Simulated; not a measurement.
## The hydrogen on a lattice site H_N in AlGaN2 (P3m1) at charge +3

How does the lattice of AlGaN2 (P3m1) respond to H_N at charge +3, and which states lie at the filling edge? The model is a cell of 72 host atoms with 1 N taken out and 1 H put in.

Program: an electronic-structure code. Level of theory: plane-wave PAW DFT, PBEsol; relaxation and single points of a defect supercell at fixed charge in a uniform background. Results are calculated unless marked as measured.

## (1) Starting point

The cell holds 72 atoms: 18 Al, 18 Ga, 35 N and 1 H. Its edges and angles: a = 9.440 Å, b = 9.440 Å, c = 10.193 Å, α = 90.0°, β = 90.0°, γ = 120.0°. It derives from AlGaN2 (space group P3m1). Nearest the centre at fractional (0.556, 0.444, 0.556): H39 at 0.00 Å, Al57 at 1.91 Å, Al33 at 1.91 Å, Al65 at 1.91 Å, Ga38 at 1.96 Å, N60 at 3.07 Å, N36 at 3.07 Å, N68 at 3.07 Å. The cell carries charge +3.

Structure file:

```xyz
72
Lattice="9.4401 0.0000 0.0000 -4.7200 8.1753 0.0000 0.0000 0.0000 10.1926" Properties=species:S:1:pos:R:3 pbc="T T T"
Al    0.0000    0.0000    5.0939
Ga    1.5733    0.9084    2.5339
N     1.5733    0.9084    0.5736
N     0.0000    0.0000    3.1959
Al    0.0000    0.0000   10.1902
Ga    1.5733    0.9084    7.6302
N     1.5733    0.9084    5.6700
N     0.0000    0.0000    8.2923
Al   -1.5733    2.7251    5.0939
Ga    0.0000    3.6335    2.5339
N     0.0000    3.6335    0.5736
N    -1.5733    2.7251    3.1959
Al   -1.5733    2.7251   10.1902
Ga    0.0000    3.6335    7.6302
N     0.0000    3.6335    5.6700
N    -1.5733    2.7251    8.2923
Al   -3.1467    5.4502    5.0939
Ga   -1.5733    6.3586    2.5339
N    -1.5733    6.3586    0.5736
N    -3.1467    5.4502    3.1959
Al   -3.1467    5.4502   10.1902
Ga   -1.5733    6.3586    7.6302
N    -1.5733    6.3586    5.6700
N    -3.1467    5.4502    8.2923
Al    3.1467    0.0000    5.0939
Ga    4.7200    0.9084    2.5339
N     4.7200    0.9084    0.5736
N     3.1467    0.0000    3.1959
Al    3.1467    0.0000   10.1902
Ga    4.7200    0.9084    7.6302
N     4.7200    0.9084    5.6700
N     3.1467    0.0000    8.2923
Al    1.5733    2.7251    5.0939
Ga    3.1467    3.6335    2.5339
N     3.1467    3.6335    0.5736
N     1.5733    2.7251    3.1959
Al    1.5733    2.7251   10.1902
Ga    3.1467    3.6335    7.6302
H     3.1467    3.6335    5.6700
N     1.5733    2.7251    8.2923
Al    0.0000    5.4502    5.0939
Ga    1.5733    6.3586    2.5339
N     1.5733    6.3586    0.5736
N     0.0000    5.4502    3.1959
Al    0.0000    5.4502   10.1902
Ga    1.5733    6.3586    7.6302
N     1.5733    6.3586    5.6700
N     0.0000    5.4502    8.2923
Al    6.2934    0.0000    5.0939
Ga    7.8667    0.9084    2.5339
N     7.8667    0.9084    0.5736
N     6.2934    0.0000    3.1959
Al    6.2934    0.0000   10.1902
Ga    7.8667    0.9084    7.6302
N     7.8667    0.9084    5.6700
N     6.2934    0.0000    8.2923
Al    4.7200    2.7251    5.0939
Ga    6.2934    3.6335    2.5339
N     6.2934    3.6335    0.5736
N     4.7200    2.7251    3.1959
Al    4.7200    2.7251   10.1902
Ga    6.2934    3.6335    7.6302
N     6.2934    3.6335    5.6700
N     4.7200    2.7251    8.2923
Al    3.1467    5.4502    5.0939
Ga    4.7200    6.3586    2.5339
N     4.7200    6.3586    0.5736
N     3.1467    5.4502    3.1959
Al    3.1467    5.4502   10.1902
Ga    4.7200    6.3586    7.6302
N     4.7200    6.3586    5.6700
N     3.1467    5.4502    8.2923
```

The host's dielectric constants go in as inputs: (5.11, 5.11, 5.28) for the electrons alone, (9.11, 9.11, 10.27) with the ions, from a response run on this crystal (DFPT, PBEsol) at that run's own cell.

The cell's shortest repeat is 9.4 Å.

Spin is on, and the cell's moment is fixed at 1 μB.

## (2) Relaxation, PBEsol

Each atom starts 0.05 Å or so off its site in a random direction: a symmetric start keeps its symmetry, and would miss off-centre moves and Jahn–Teller distortions. Forces are taken at one point at (¼, ¼, ¼). The cell holds 3 electrons fewer than the neutral one, with a uniform background that keeps it neutral on the whole. The electron count is odd, so at least one spin is unpaired; this run locks the moment at 1 μB.

Input file qp3_M1.relax/input.yaml:

```yaml
crystal:
  lattice:
    - [9.44005648, 0.0, 0.0]
    - [-4.72002824, 8.17532872, 0.0]
    - [0.0, 0.0, 10.19263602]
  atoms:
    - { symbol: Al, position: [0.0, 0.0, 0.49976451] }
    - { symbol: Ga, position: [0.22222222, 0.11111111, 0.24860215] }
    - { symbol: "N", position: [0.22222222, 0.11111111, 0.05627952] }
    - { symbol: "N", position: [0.0, 0.0, 0.31355382] }
    - { symbol: Al, position: [0.0, 0.0, 0.99976451] }
    - { symbol: Ga, position: [0.22222222, 0.11111111, 0.74860215] }
    - { symbol: "N", position: [0.22222222, 0.11111111, 0.55627952] }
    - { symbol: "N", position: [0.0, 0.0, 0.81355382] }
    - { symbol: Al, position: [0.0, 0.33333333, 0.49976451] }
    - { symbol: Ga, position: [0.22222222, 0.44444444, 0.24860215] }
    - { symbol: "N", position: [0.22222222, 0.44444444, 0.05627952] }
    - { symbol: "N", position: [0.0, 0.33333333, 0.31355382] }
    - { symbol: Al, position: [0.0, 0.33333333, 0.99976451] }
    - { symbol: Ga, position: [0.22222222, 0.44444444, 0.74860215] }
    - { symbol: "N", position: [0.22222222, 0.44444444, 0.55627952] }
    - { symbol: "N", position: [0.0, 0.33333333, 0.81355382] }
    - { symbol: Al, position: [0.0, 0.66666667, 0.49976451] }
    - { symbol: Ga, position: [0.22222222, 0.77777778, 0.24860215] }
    - { symbol: "N", position: [0.22222222, 0.77777778, 0.05627952] }
    - { symbol: "N", position: [0.0, 0.66666667, 0.31355382] }
    - { symbol: Al, position: [0.0, 0.66666667, 0.99976451] }
    - { symbol: Ga, position: [0.22222222, 0.77777778, 0.74860215] }
    - { symbol: "N", position: [0.22222222, 0.77777778, 0.55627952] }
    - { symbol: "N", position: [0.0, 0.66666667, 0.81355382] }
    - { symbol: Al, position: [0.33333333, 0.0, 0.49976451] }
    - { symbol: Ga, position: [0.55555556, 0.11111111, 0.24860215] }
    - { symbol: "N", position: [0.55555556, 0.11111111, 0.05627952] }
    - { symbol: "N", position: [0.33333333, 0.0, 0.31355382] }
    - { symbol: Al, position: [0.33333333, 0.0, 0.99976451] }
    - { symbol: Ga, position: [0.55555556, 0.11111111, 0.74860215] }
    - { symbol: "N", position: [0.55555556, 0.11111111, 0.55627952] }
    - { symbol: "N", position: [0.33333333, 0.0, 0.81355382] }
    - { symbol: Al, position: [0.33333333, 0.33333333, 0.49976451] }
    - { symbol: Ga, position: [0.55555556, 0.44444444, 0.24860215] }
    - { symbol: "N", position: [0.55555556, 0.44444444, 0.05627952] }
    - { symbol: "N", position: [0.33333333, 0.33333333, 0.31355382] }
    - { symbol: Al, position: [0.33333333, 0.33333333, 0.99976451] }
    - { symbol: Ga, position: [0.55555556, 0.44444444, 0.74860215] }
    - { symbol: H, position: [0.55555556, 0.44444444, 0.55627952] }
    - { symbol: "N", position: [0.33333333, 0.33333333, 0.81355382] }
    - { symbol: Al, position: [0.33333333, 0.66666667, 0.49976451] }
    - { symbol: Ga, position: [0.55555556, 0.77777778, 0.24860215] }
    - { symbol: "N", position: [0.55555556, 0.77777778, 0.05627952] }
    - { symbol: "N", position: [0.33333333, 0.66666667, 0.31355382] }
    - { symbol: Al, position: [0.33333333, 0.66666667, 0.99976451] }
    - { symbol: Ga, position: [0.55555556, 0.77777778, 0.74860215] }
    - { symbol: "N", position: [0.55555556, 0.77777778, 0.55627952] }
    - { symbol: "N", position: [0.33333333, 0.66666667, 0.81355382] }
    - { symbol: Al, position: [0.66666667, 0.0, 0.49976451] }
    - { symbol: Ga, position: [0.88888889, 0.11111111, 0.24860215] }
    - { symbol: "N", position: [0.88888889, 0.11111111, 0.05627952] }
    - { symbol: "N", position: [0.66666667, 0.0, 0.31355382] }
    - { symbol: Al, position: [0.66666667, 0.0, 0.99976451] }
    - { symbol: Ga, position: [0.88888889, 0.11111111, 0.74860215] }
    - { symbol: "N", position: [0.88888889, 0.11111111, 0.55627952] }
    - { symbol: "N", position: [0.66666667, 0.0, 0.81355382] }
    - { symbol: Al, position: [0.66666667, 0.33333333, 0.49976451] }
    - { symbol: Ga, position: [0.88888889, 0.44444444, 0.24860215] }
    - { symbol: "N", position: [0.88888889, 0.44444444, 0.05627952] }
    - { symbol: "N", position: [0.66666667, 0.33333333, 0.31355382] }
    - { symbol: Al, position: [0.66666667, 0.33333333, 0.99976451] }
    - { symbol: Ga, position: [0.88888889, 0.44444444, 0.74860215] }
    - { symbol: "N", position: [0.88888889, 0.44444444, 0.55627952] }
    - { symbol: "N", position: [0.66666667, 0.33333333, 0.81355382] }
    - { symbol: Al, position: [0.66666667, 0.66666667, 0.49976451] }
    - { symbol: Ga, position: [0.88888889, 0.77777778, 0.24860215] }
    - { symbol: "N", position: [0.88888889, 0.77777778, 0.05627952] }
    - { symbol: "N", position: [0.66666667, 0.66666667, 0.31355382] }
    - { symbol: Al, position: [0.66666667, 0.66666667, 0.99976451] }
    - { symbol: Ga, position: [0.88888889, 0.77777778, 0.74860215] }
    - { symbol: "N", position: [0.88888889, 0.77777778, 0.55627952] }
    - { symbol: "N", position: [0.66666667, 0.66666667, 0.81355382] }
  host:
    repeats: [3, 3, 2]
    atoms:
      - { symbol: Al, position: [0.0, 0.0, 0.99952902] }
      - { symbol: Ga, position: [0.66666667, 0.33333333, 0.4972043] }
      - { symbol: "N", position: [0.66666667, 0.33333333, 0.11255905] }
      - { symbol: "N", position: [0.0, 0.0, 0.62710764] }
total_charge: 3
basis:
  ecutwfc: 420
  xc_grid: 2
hamiltonian:
  xc: pbesol
kpoints:
  mp_grid: { grid: [1, 1, 1], shift: [0.25, 0.25, 0.25] }
magnetization:
  spin_polarized: true
  initial_magnetization: 1
  spin_locking: { lock_magnetization: hard }
scf:
  occupations: { method: fixed }
  max_iter: 60
output:
  forces: true
  charged_corrections:
    epsilon: [5.11, 5.11, 5.28]
    static_epsilon: [9.11, 9.11, 10.27]
    defect_position: [0.555556, 0.444444, 0.55628]
relax:
  f_tol: 0.02
  max_steps: 80
  random_displacement: { amplitude: 0.05, seed: 7236 }
checkpoint:
  write: "../qp3_M1.relax.run"
  compress: false
  write_wavefunctions: true
  write_every: 100000
```

Command:

```sh
> dft run input.yaml --threads 4 --pin off --max-ram 7536MiB --backend cpu --events-out ev --progress --plain --runs-dir out
```

Numbers of over 12 decimals in the logs are rounded to 6 here.

Output:

```text
[... repeated set-up lines and file paths are left out, and long positions are rounded to six places ...]
Engine: dft, aarch64-unknown-linux-gnu
Pseudopotentials: kind: paw
Pseudopotential: Al, paw, valence charge 3, recommended cutoff 420 eV (normal), Al.paw
Pseudopotential: Ga, paw, valence charge 13, recommended cutoff 420 eV (normal), Ga.paw
Pseudopotential: N, paw, valence charge 5, recommended cutoff 420 eV (normal), N.paw
Pseudopotential: H, paw, valence charge 1, recommended cutoff 420 eV (normal), H.paw
Functional definition: PBEsol
  exchange = pbesol_x
  correlation = pbesol_c
Crystal: 72 atoms, lattice volume = 786.622 Å³
Basis set: ecut = 420 eV, 15335 PW (Γ), exchange–correlation on 128×128×144 points (8 copies of the dense FFT grid, shifted against one another)
Bands: 303, of which v1, the nominal top of the filled ones, is band 231 counted from 1 (230 counted from 0)
Symmetry: 1 space group operations
k-points: 1
Non-local potential: Al, projectors of the file, l = 0: 2, l = 1: 2, l = 2: 1
Non-local potential: Ga, projectors of the file, l = 0: 2, l = 1: 2, l = 2: 3, l = 3: 1
Non-local potential: N, projectors of the file, l = 0: 2, l = 1: 2, l = 2: 1
Non-local potential: H, projectors of the file, l = 0: 2, l = 1: 1
PAW form: soft (Blöchl's): semilocal exchange-correlation on the pseudo side does not see the compensation charge
PAW frozen core: Al, regenerated for the run's functional, and the local potential with it (the file was generated under x = pbe(κ = 0.804, μ = 0.219515), c = pbe(β = 0.066725))
PAW frozen core: Ga, regenerated for the run's functional, and the local potential with it (the file was generated under x = pbe(κ = 0.804, μ = 0.219515), c = pbe(β = 0.066725))
PAW frozen core: N, regenerated for the run's functional, and the local potential with it (the file was generated under x = pbe(κ = 0.804, μ = 0.219515), c = pbe(β = 0.066725))
PAW one-centre angular grid: Al, 110 points (default); XC on 64 Gauss nodes
PAW one-centre angular grid: Ga, 590 points (default); XC on 64 Gauss nodes
PAW one-centre angular grid: N, 110 points (default); XC on 64 Gauss nodes
PAW one-centre angular grid: H, 110 points (default); XC on 64 Gauss nodes
Initial density: superposition of atomic densities (chi_scale 0.1, normalization cell, long waves kept (reshape's long-wave potential 0.27 eV rms))
Starting moments: Σ|m| = 1 μB on 72 of 72 sites
Initial wavefunctions: pseudopotential atomic-orbital guess
Functional: x = pbesol(κ = 0.804, μ = 0.123457), c = pbesol(β = 0.046)
SCF iter   1: F=—  HF=-90216.261178 eV  |F-HF|=—  |Δ(HF+E_count)|=         —  Δρ=6.24e-2 (↑6.24e-2 ↓6.22e-2)  dr2=1.21e2  dr2_m=2.92e-2  M=1.000 μB ∫|m|=1.015 μB  β_m=0.30  ethr=3.10e-3  ⟨swp⟩=5.0  Hψ=1733  notcnv=0  defer=140
preconditioner: auto → Resta (q_TF=auto, 2.496 Å⁻¹)  ε∞=3.9  [insulator: Δε(μ)=0.076 eV  Ē_g=16.757 eV  n_scr=212 (ndim 8)  ℏωp=28.4 eV  f_vac=0.000  ε∞_Penn≈3.9]
spin=Collinear: Resta preconditioning applied to the charge; magnetization (m = ρ↑ − ρ↓) channel mixes plain (no charge-response kernel on spin).
SCF iter   2: F=—  HF=-90189.044420 eV  |F-HF|=—  |Δ(HF+E_count)|=    2.72e1  Δρ=3.45e-2 (↑3.44e-2 ↓3.45e-2)  dr2=3.53e1  dr2_m=1.42e-2  M=1.000 μB ∫|m|=1.028 μB  β_m=0.46  ethr=3.10e-3  ⟨swp⟩=3.0  Hψ=1090  notcnv=0  defer=140
SCF iter   3: F=—  HF=-90178.059636 eV  |F-HF|=—  |Δ(HF+E_count)|=    1.10e1  Δρ=1.20e-2 (↑1.18e-2 ↓1.20e-2)  dr2=3.11e0  dr2_m=2.50e-3  M=1.000 μB ∫|m|=1.070 μB  β_m=0.67  ethr=3.10e-3  ⟨swp⟩=3.5  Hψ=1091  notcnv=0  defer=141
SCF iter   4: F=—  HF=-90177.148313 eV  |F-HF|=—  |Δ(HF+E_count)|=   9.11e-1  Δρ=2.24e-3 (↑1.98e-3 ↓2.24e-3)  dr2=1.41e-1  dr2_m=1.31e-3  M=1.000 μB ∫|m|=1.115 μB  β_m=0.77  ethr=6.74e-4  ⟨swp⟩=3.0  Hψ=1087  notcnv=0  defer=141
SCF iter   5: F=—  HF=-90177.168220 eV  |F-HF|=—  |Δ(HF+E_count)|=   1.99e-2  Δρ=1.64e-3 (↑1.27e-3 ↓1.64e-3)  dr2=6.60e-2  dr2_m=8.59e-4  M=1.000 μB ∫|m|=1.123 μB  β_m=0.75  ethr=3.06e-5  ⟨swp⟩=2.5  Hψ=883  notcnv=0  defer=141
SCF iter   6: F=—  HF=-90177.163355 eV  |F-HF|=—  |Δ(HF+E_count)|=   4.87e-3  Δρ=5.88e-4 (↑3.82e-4 ↓5.88e-4)  dr2=1.03e-2  dr2_m=1.77e-4  M=1.000 μB ∫|m|=1.127 μB  β_m=0.66  ethr=1.43e-5  ⟨swp⟩=2.0  Hψ=866  notcnv=0  defer=141
SCF iter   7: F=—  HF=-90177.162201 eV  |F-HF|=—  |Δ(HF+E_count)|=   1.15e-3  Δρ=2.25e-4 (↑1.43e-4 ↓2.25e-4)  dr2=1.56e-3  dr2_m=3.79e-5  M=1.000 μB ∫|m|=1.128 μB  β_m=0.61  ethr=2.23e-6  ⟨swp⟩=2.0  Hψ=901  notcnv=0  defer=141
SCF iter   8: F=—  HF=-90177.162863 eV  |F-HF|=—  |Δ(HF+E_count)|=   6.62e-4  Δρ=8.20e-5 (↑6.75e-5 ↓8.20e-5)  dr2=2.00e-4  dr2_m=4.18e-6  M=1.000 μB ∫|m|=1.128 μB  β_m=0.69  ethr=3.38e-7  ⟨swp⟩=2.0  Hψ=667  notcnv=0  defer=138
SCF iter   9: F=—  HF=-90177.162949 eV  |F-HF|=—  |Δ(HF+E_count)|=   8.57e-5  Δρ=5.46e-5 (↑4.16e-5 ↓5.46e-5)  dr2=8.25e-5  dr2_m=1.15e-6  M=1.000 μB ∫|m|=1.128 μB  β_m=0.65  ethr=4.33e-8  ⟨swp⟩=2.0  Hψ=906  notcnv=0  defer=138
SCF iter  10: F=—  HF=-90177.162953 eV  |F-HF|=—  |Δ(HF+E_count)|=   4.26e-6  Δρ=1.46e-5 (↑1.44e-5 ↓1.46e-5)  dr2=6.87e-6  dr2_m=6.23e-8  M=1.000 μB ∫|m|=1.128 μB  β_m=0.67  ethr=2.17e-9  ⟨swp⟩=2.0  Hψ=1869  notcnv=0
[...]
relax step   2: F+E_penalty+E_count = -90179.65269612 eV  Δ(F+E_penalty+E_count) = -2.490e0 eV  max|allowed force component| = 1.233e0 eV/Å  Δτ_max = 0.1954 Å  (7 SCF iters, dr2 threshold 1.00e-4 eV, accepted)
relax step   3: F+E_penalty+E_count = -90180.27672664 eV  Δ(F+E_penalty+E_count) = -6.240e-1 eV  max|allowed force component| = 2.958e-1 eV/Å  Δτ_max = 0.1107 Å  (7 SCF iters, dr2 threshold 9.50e-5 eV, accepted)
relax step   4: F+E_penalty+E_count = -90180.30880792 eV  Δ(F+E_penalty+E_count) = -3.208e-2 eV  max|allowed force component| = 2.421e-1 eV/Å  Δτ_max = 0.0553 Å  (7 SCF iters, dr2 threshold 5.47e-6 eV, accepted)
relax step   5: F+E_penalty+E_count = -90180.34372291 eV  Δ(F+E_penalty+E_count) = -3.491e-2 eV  max|allowed force component| = 1.140e-1 eV/Å  Δτ_max = 0.1951 Å  (8 SCF iters, dr2 threshold 3.66e-6 eV, accepted)
relax step   6: F+E_penalty+E_count = -90180.35013059 eV  Δ(F+E_penalty+E_count) = -6.408e-3 eV  max|allowed force component| = 2.941e-2 eV/Å  Δτ_max = 0.0535 Å  (6 SCF iters, dr2 threshold 2.88e-6 eV, accepted)
[...]
relax step   7: F+E_penalty+E_count = -90180.35044698 eV  Δ(F+E_penalty+E_count) = -3.164e-4 eV  max|allowed force component| = 1.537e-2 eV/Å  Δτ_max = 0.0046 Å  (7 SCF iters, accepted)
NSCF: frozen V_eff on 1 k-points
the band table was solved once a step of the walk had ended and its energy, with any forces and stress, was formed, with the checks that follow a solve (2689 applications of the Hamiltonian). They found nothing against the state; [...]
SCF converged after 7 iterations
Stability checked in part: among states of this total moment the steps that led to this state did not find it unstable. No probe was made; neither looks for a lower state of another moment (fixed_total_moment; see scf.lower_state_search)
Magnetization: 1.0000 μB (231.0000 up, 230.0000 down)
Absolute magnetization: 1.1298 μB (∫|ρ↑−ρ↓|, with the PAW one-centre terms)
Spin contamination: 0.0006 ħ² per cell (⟨S²⟩ above its minimum at these occupations)
Per-site moments (μB) at R_I (Å): [(9.460006658348876e-5, 0.782187), (0.00285986, 0.796589), (0.017040, 0.780329), [... 69 left out ...]
Free energy (F): -90180.350447 eV
Harris-Foulkes:  -90180.350447 eV  (|F-HF|=2.97e-9)
Internal energy: -90180.350447 eV  (E = F + TS)
E sigma→0 (E₀):  -90180.350447 eV
Fermi energy:    7.969289 (↑ 7.969289, ↓ 7.939715) eV
--- Per-component energies (eV) ---
  E_band       = -83.691567
  E_kinetic    = 7127.315446
  E_local      = -46521.342787  (includes V_loc(G=0)·N_el)
  E_nonlocal   = 9508.972419
  E_hartree    = 21150.115604
  E_xc         = -4028.751952
  E_vxc        = -4238.690192  (∫ρ·V_xc dr)
  E_paw        = -47637.893171  (= ΣΔE_a)
  E_vpaw       = -8260.178480  (= ΣTr[D̂ρ^β])
  E_aug_tail   = 0.001047  (compensation charges beyond the density's cutoff)
  E_ewald      = -29795.628615
  E_core_change = 16.861562  (= ΣΔE_core)
  E_smearing   = -0.000000  (= −TS)
  E_closure    = 0.000000  (closes the sum)
  E_deformation_potential = 52.549351  (in the stress; not in F)
  Σ components = -90180.350447   (vs F -90180.350447, Δ=0.00e0)
--- Forces (eV/Å), atoms counted from 1 ---
  atom   1  Al    -0.00167586     0.00306393    -0.00171539
  atom   2  Ga     0.00490589     0.00244312     0.00022458
  [... 4 atoms left out ...]
  atom   7  N      0.00095480    -0.00020035     0.00097519
  [... 25 atoms left out ...]
  atom  33  Al     0.00528723     0.00291862     0.00266483
  atom  34  Ga     0.00520049     0.00126525     0.01361930
  [... 1 atom left out ...]
  atom  36  N     -0.00394245    -0.00267134    -0.00487503
  [... 1 atom left out ...]
  atom  38  Ga    -0.00426333    -0.00166089     0.00738344
  atom  39  H     -0.00323287    -0.00119473    -0.00597348
  [... 17 atoms left out ...]
  atom  57  Al     0.00426086    -0.00452524    -0.00326596
  [... 2 atoms left out ...]
  atom  60  N     -0.00758960    -0.00027028    -0.00179426
  [... 4 atoms left out ...]
  atom  65  Al    -0.00129412     0.00439268    -0.00411335
  [... 2 atoms left out ...]
  atom  68  N     -0.00287163    -0.00502011    -0.00072025
  [... 4 atoms left out ...]
  max |Σ_I F_I| component: 1.23e-4 eV/Å
--- Charged-cell corrections in eV (Makov–Payne, q = +3.000 e, ε = [9.110, 9.110, 10.270]) ---
  F (periodic)     = -90180.350447  (uncorrected; the corrections below are reported, never added to it)
  E_corr1          = +2.112095  (monopole, q²α_M/2ε̄L, of the cell on which ε is isotropic)
  F Makov-Payne    = -90178.238352  (F + E_corr1; no measured alignment; for a localised charge, not one spread in a band: unchecked)
  no potential alignment in this run, which stands beside a crystal: run the host's input off dft write-host-input, and read the two finished runs by dft place-levels (neither reads a slab, a wire or a sheet, whose cell leaves a vacuum)
--- Band table (eV) ---
  k-point 0 ↑: bands = ["-7.1355", "-6.9561", "-6.8493", "-6.8222", [... 295 left out ...] "17.4606", "17.5545", "17.6162", "17.6497"]
  k-point 0 ↓: bands = ["-7.1105", "-6.9261", "-6.8209", "-6.7912", [... 295 left out ...] "17.4775", "17.5717", "17.6268", "17.6615"]
--- Relaxed structure (7 steps of the walk, 7 accepted, 0 SCFs on fresh bases) ---
  F+E_penalty+E_count = -90180.35044698 eV   max|allowed force component| = 1.537e-2 eV/Å
  atoms:
    - { symbol: Al, position: [-0.000197, 0.000226, 0.500212] }
    - { symbol: Ga, position: [0.220248, 0.109434, 0.246599] }
    [... 4 atoms left out ...]
    - { symbol: N, position: [0.222804, 0.110933, 0.556840] }
    [... 25 atoms left out ...]
    - { symbol: Al, position: [0.309964, 0.321772, 0.493079] }
    - { symbol: Ga, position: [0.554722, 0.444694, 0.245579] }
    [... 1 atom left out ...]
    - { symbol: N, position: [0.334013, 0.334096, 0.312536] }
    [... 1 atom left out ...]
    - { symbol: Ga, position: [0.555025, 0.444590, 0.781046] }
    - { symbol: H, position: [0.556075, 0.443491, 0.548594] }
    [... 17 atoms left out ...]
    - { symbol: Al, position: [0.677068, 0.322431, 0.493155] }
    [... 2 atoms left out ...]
    - { symbol: N, position: [0.665411, 0.333991, 0.312510] }
    [... 4 atoms left out ...]
    - { symbol: Al, position: [0.678059, 0.689877, 0.493088] }
    [... 2 atoms left out ...]
    - { symbol: N, position: [0.665523, 0.665457, 0.312635] }
    [... 4 atoms left out ...]
```

Run time: 2.7 min. Hardware: 4 threads of Arm Neoverse V2, shared host; peak memory 2.8 GiB.

[end of part 1 of 2]

[Logs are printed without paths, hosts, clocks, repeated set-up lines and the standing remarks that a program may print on its own settings, such as how far it seeks lower states.]

[Hosts, paths, dates, database ids (printed as entryN), source tags and the programs' standing remarks are cut or masked in the printed files.]

[A defect's name tells the site on which it was built; relaxed atoms can leave that site.]

[For some hosts the program warned that the k-mesh of the response run may be too coarse for force constants and the static dielectric constant; such warnings are not shown here.]
